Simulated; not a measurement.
# Angle-resolved view of trilayer T-HfS2, part 4 of 4

Wanted: the bands by layer, the work function or ionisation potential, and valence spectra of trilayer T-HfS2. Spin–orbit coupling is left out of the bands unless a step names it.

DFT, PBEsol, plane-wave PAW, default files, scalar-relativistic.

So far, gap on the k-mesh (eV): step 2 (relaxing the atoms) 1.06; step 4 (field of 0.05 V/Å) 1.02; step 5 (field of 0.1 V/Å) 0.973; step 6 (field of 0.2 V/Å) 0.873; step 7 (field of 0.3 V/Å) 0.752.

**8. Field of 0.4 V/Å**

A field of 0.4 V/Å is put across the sheets, as a gate would, with the atoms held; the dipole correction keeps the images out.

The input, input.yaml:

```yaml
crystal:
  lattice:
    - [3.6396641799, 0.0, 0.0]
    - [-1.81983209, 3.1520416411, 0.0]
    - [0.0, 0.0, 29.9699311543]
  atoms:
    - { symbol: S, position: [0.3333333333, 0.6666666667, 0.7318423938] }
    - { symbol: Hf, position: [0.0, 0.0, 0.6844615556] }
    - { symbol: S, position: [0.6666666667, 0.3333333333, 0.6371094128] }
    - { symbol: S, position: [0.3333333333, 0.6666666667, 0.5472588999] }
    - { symbol: Hf, position: [0.0, 0.0, 0.5] }
    - { symbol: S, position: [0.6666666667, 0.3333333333, 0.4527411001] }
    - { symbol: S, position: [0.3333333333, 0.6666666667, 0.3628905872] }
    - { symbol: Hf, position: [0.0, 0.0, 0.3155384444] }
    - { symbol: S, position: [0.6666666667, 0.3333333333, 0.2681576062] }
kpoints:
  mp_grid: { grid: [12, 12, 1] }
  band_path:
    path:
      - [0.3333333333333, 0.3333333333333, 0.0]
      - [0.0, 0.0, 0.0]
      - [0.5, 0.0, 0.0]
      - [0.3333333333333, 0.3333333333333, 0.0]
    npoints: 16
scf:
  occupations: { method: fermi_dirac, width: 0.02 }
  n_extra_bands: 12
hamiltonian:
  xc: pbesol
  pseudopotentials: { kind: paw }
output:
  forces: true
  write_potential: true
  volumetric_format: []
  fatbands: true
efield:
  axis: 3
  dipole_correction: true
  amplitude: 0.4
```

On the command line:

```
$ dft run input.yaml --threads 4 --pin off --max-ram 11264MiB --backend cpu --events-out ev --progress --plain --runs-dir out
```

Numbers of over 12 decimals in the logs are rounded to 6 here.

What it wrote:

```text
[...]
Crystal: 9 atoms, lattice volume = 343.826 Å³
Basis set: ecut = 420 eV, 6641 PW (Γ), exchange–correlation on 50×50×432 points (8 copies of the dense FFT grid, shifted against one another)
Bands: 69, of which v1, the nominal top of the filled ones, is band 57 counted from 1 (56 counted from 0)
Symmetry: 6 space group operations
k-points: 19 of 144 (time reversal used)
[...]
SCF iter   1: F=—  HF=-52120.115523 eV  |F-HF|=—  |Δ(HF+E_count)|=         —  Δρ=3.86e-2  dr2=7.86e0  ethr=3.10e-3  p=0.425 e·Å  D=2.24e-1 V/Å  ΔV_dip=-6.70 eV  dr2_dipole=4.16e-2  V_vac-E_F(+/−)=8.65/4.81 eV  ⟨swp⟩=6.9  Hψ=5414  notcnv=0  defer=1
[...]
SCF iter  11: F=-52117.671088 eV  HF=-52117.671088 eV  |F-HF|=4.01e-8  |Δ(HF+E_count)|=   1.83e-7  Δρ=2.99e-6  dr2=6.77e-8  ethr=8.77e-11  p=0.355 e·Å  D=1.87e-1 V/Å  ΔV_dip=-5.60 eV  dr2_dipole=2.05e-9  V_vac-E_F(+/−)=8.13/3.20 eV  ⟨swp⟩=21.1  Hψ=11865  notcnv=0
SCF 1 converged in 11 iterations: F = -52117.671088 eV  dr2 = 6.77e-8
[...]
WARN: The input density's exchange-correlation potential varies sharply where the density is thin. Do not read a vacuum level from v_tot or v_xc, or from such a field of the output density. On a cell that repeats whose density bears no net charge and no dipole along the vacuum's axis use v_es (v_loc + v_h of the components); under efield.dipole_correction with no amplitude use v_es + v_field, which holds any external [...]
SCF converged after 11 iterations
Free energy (F): -52117.671088 eV
[...]
Internal energy: -52117.671087 eV  (E = F + TS)
E sigma→0 (E₀):  -52117.671087 eV
Entropy (-TS):   -0.000000 eV (-0.000 meV/atom)
Fermi energy:    3.112956 eV
Dipole field:    D = 0.186849 V/Å  (p = 0.355033 e·Å, saw-weighted, corrected)
Work function:   not extracted (applied field tilts the vacuum); planar V_es + V_field profile in the machine report
[...]
--- Forces (eV/Å), atoms counted from 1 ---
  atom   1  S      0.00000000     0.00000000    -0.00308389
  atom   2  Hf     0.00000000     0.00000000     0.22909082
  atom   3  S      0.00000000    -0.00000000    -0.04403460
  atom   4  S      0.00000000     0.00000000    -0.05504775
  atom   5  Hf     0.00000000     0.00000000     0.12986447
  atom   6  S     -0.00000000    -0.00000000    -0.07480329
  atom   7  S      0.00000000     0.00000000    -0.09025515
  atom   8  Hf    -0.00000000     0.00000000     0.06468892
  atom   9  S      0.00000000    -0.00000000    -0.15646962
  max |Σ_I F_I| component: 5.01e-5 eV/Å
--- Band table (eV; the first three rows and the last of 19) ---
  k-point 0: bands = [... 53 lower, 2.4277, 2.7184, 2.8257, 2.8257, 4.1382, 4.1382, 4.4704, 4.4704, ... 8 higher]
  k-point 1: bands = [... 53 lower, 2.2221, 2.3033, 2.6212, 2.7645, 4.1743, 4.3993, 4.5092, 4.7307, ... 8 higher]
  k-point 2: bands = [... 53 lower, 1.8321, 2.1863, 2.2328, 2.6994, 4.0362, 4.3747, 4.7328, 4.9335, ... 8 higher]
  k-point 18: bands = [... 53 lower, 0.7354, 1.0191, 1.1184, 1.1780, 4.7995, 5.1452, 5.5272, 5.7259, ... 8 higher]
```

The job ended after 44 s (4 threads of Arm Neoverse V2, shared host; peak memory 1.1 GiB).

This step gave:

* free energy: -52117.6711 eV
* Fermi energy: 3.113 eV
* gap on the k-mesh: 0.5835 eV
* gap on the path: 0.5835 eV
* least direct gap on the path: 1.295 eV
* dipole of the cell along the normal: 0.355 e*A

Electronic bands along the path, in eV, zero at the valence-band maximum; v1 is the highest filled band, c1 the lowest empty one:

```
  point     v4     v3     v2     v1    c1    c2    c3    c4
      K  -2.09  -1.81  -1.71  -1.65  1.97  2.32  2.70  2.90
halfway  -1.58  -1.19  -0.85  -0.49  1.67  1.96  2.05  2.35
      Γ  -0.40  -0.11   0.00   0.00  1.31  1.31  1.65  1.65
halfway  -1.22  -0.91  -0.79  -0.33  0.97  1.31  1.66  2.62
      M  -1.54  -1.47  -1.06  -0.94  0.58  0.91  1.27  3.38
halfway  -2.00  -1.80  -1.59  -1.21  1.39  1.74  2.11  3.10
      K  -2.09  -1.81  -1.71  -1.65  1.97  2.32  2.70  2.90
```

Side by side:

```csv
quantity,this run,base run,difference
gap on the k-mesh (eV),0.58350,1.0345,-0.451
```

The two runs differ clearly in the gap on the k-mesh: 0.583 eV against 1.03 eV.

**9. Outcome**

| Item | Value |
| --- | --- |
| ionisation potential | 6.21 eV |
| electron affinity (Kohn–Sham) | 5.18 eV |
| Hf 5d centre of the filled part above −10 eV, from the plotted curve, middle | -2.94 eV |

In words: The valence top of trilayer T-HfS2 lies 6.21 eV below the vacuum and the lowest empty level 5.18 eV. The gap on the path is indirect, from a point between K and Γ to M. At 21.2 eV the valence spectrum has its highest listed peaks within 9.95 eV at 1.5 eV (S 3p) and 2.7 eV (S 3p). At 1486.7 eV the valence spectrum has its highest listed peak within 13 eV at 11.9 eV (Hf 4f). The shell named is the one with most of the intensity, cross sections included, not always the one with most states there. In the main run, from 1486.7 eV towards hard X-rays the S 3s share grows by 17 points, as its cross section falls more slowly with photon energy than those of the shells it gains on. With a field of 0.4 V/Å along the normal, the gap moves from 1.03 to 0.58 eV. The structure comes from a computed Materials Project entry, not from a measurement. The in-plane lattice is the parent's, not this functional's own, and band edges are sensitive to such strain. Semilocal functionals put filled localised shells such as Hf 4f too near the top of the filled states. Spin–orbit coupling is left out, which matters for the heavy atoms here. The affinity uses the Kohn–Sham gap, which is too small, so the true affinity is lower and the true ionisation potential usually higher.

[Logs are printed without paths, hosts, clocks, repeated set-up lines and the standing remarks that a program may print on its own settings, such as how far it seeks lower states.]

[Hosts, paths, dates, database ids (printed as entryN), source tags and the programs' standing remarks are cut or masked in the printed files.]

[Maps of the electrostatic potential energy from the program leave out the sawtooth potential of an applied field or a dipole correction, so their vacuum need not be flat; work functions include it.]
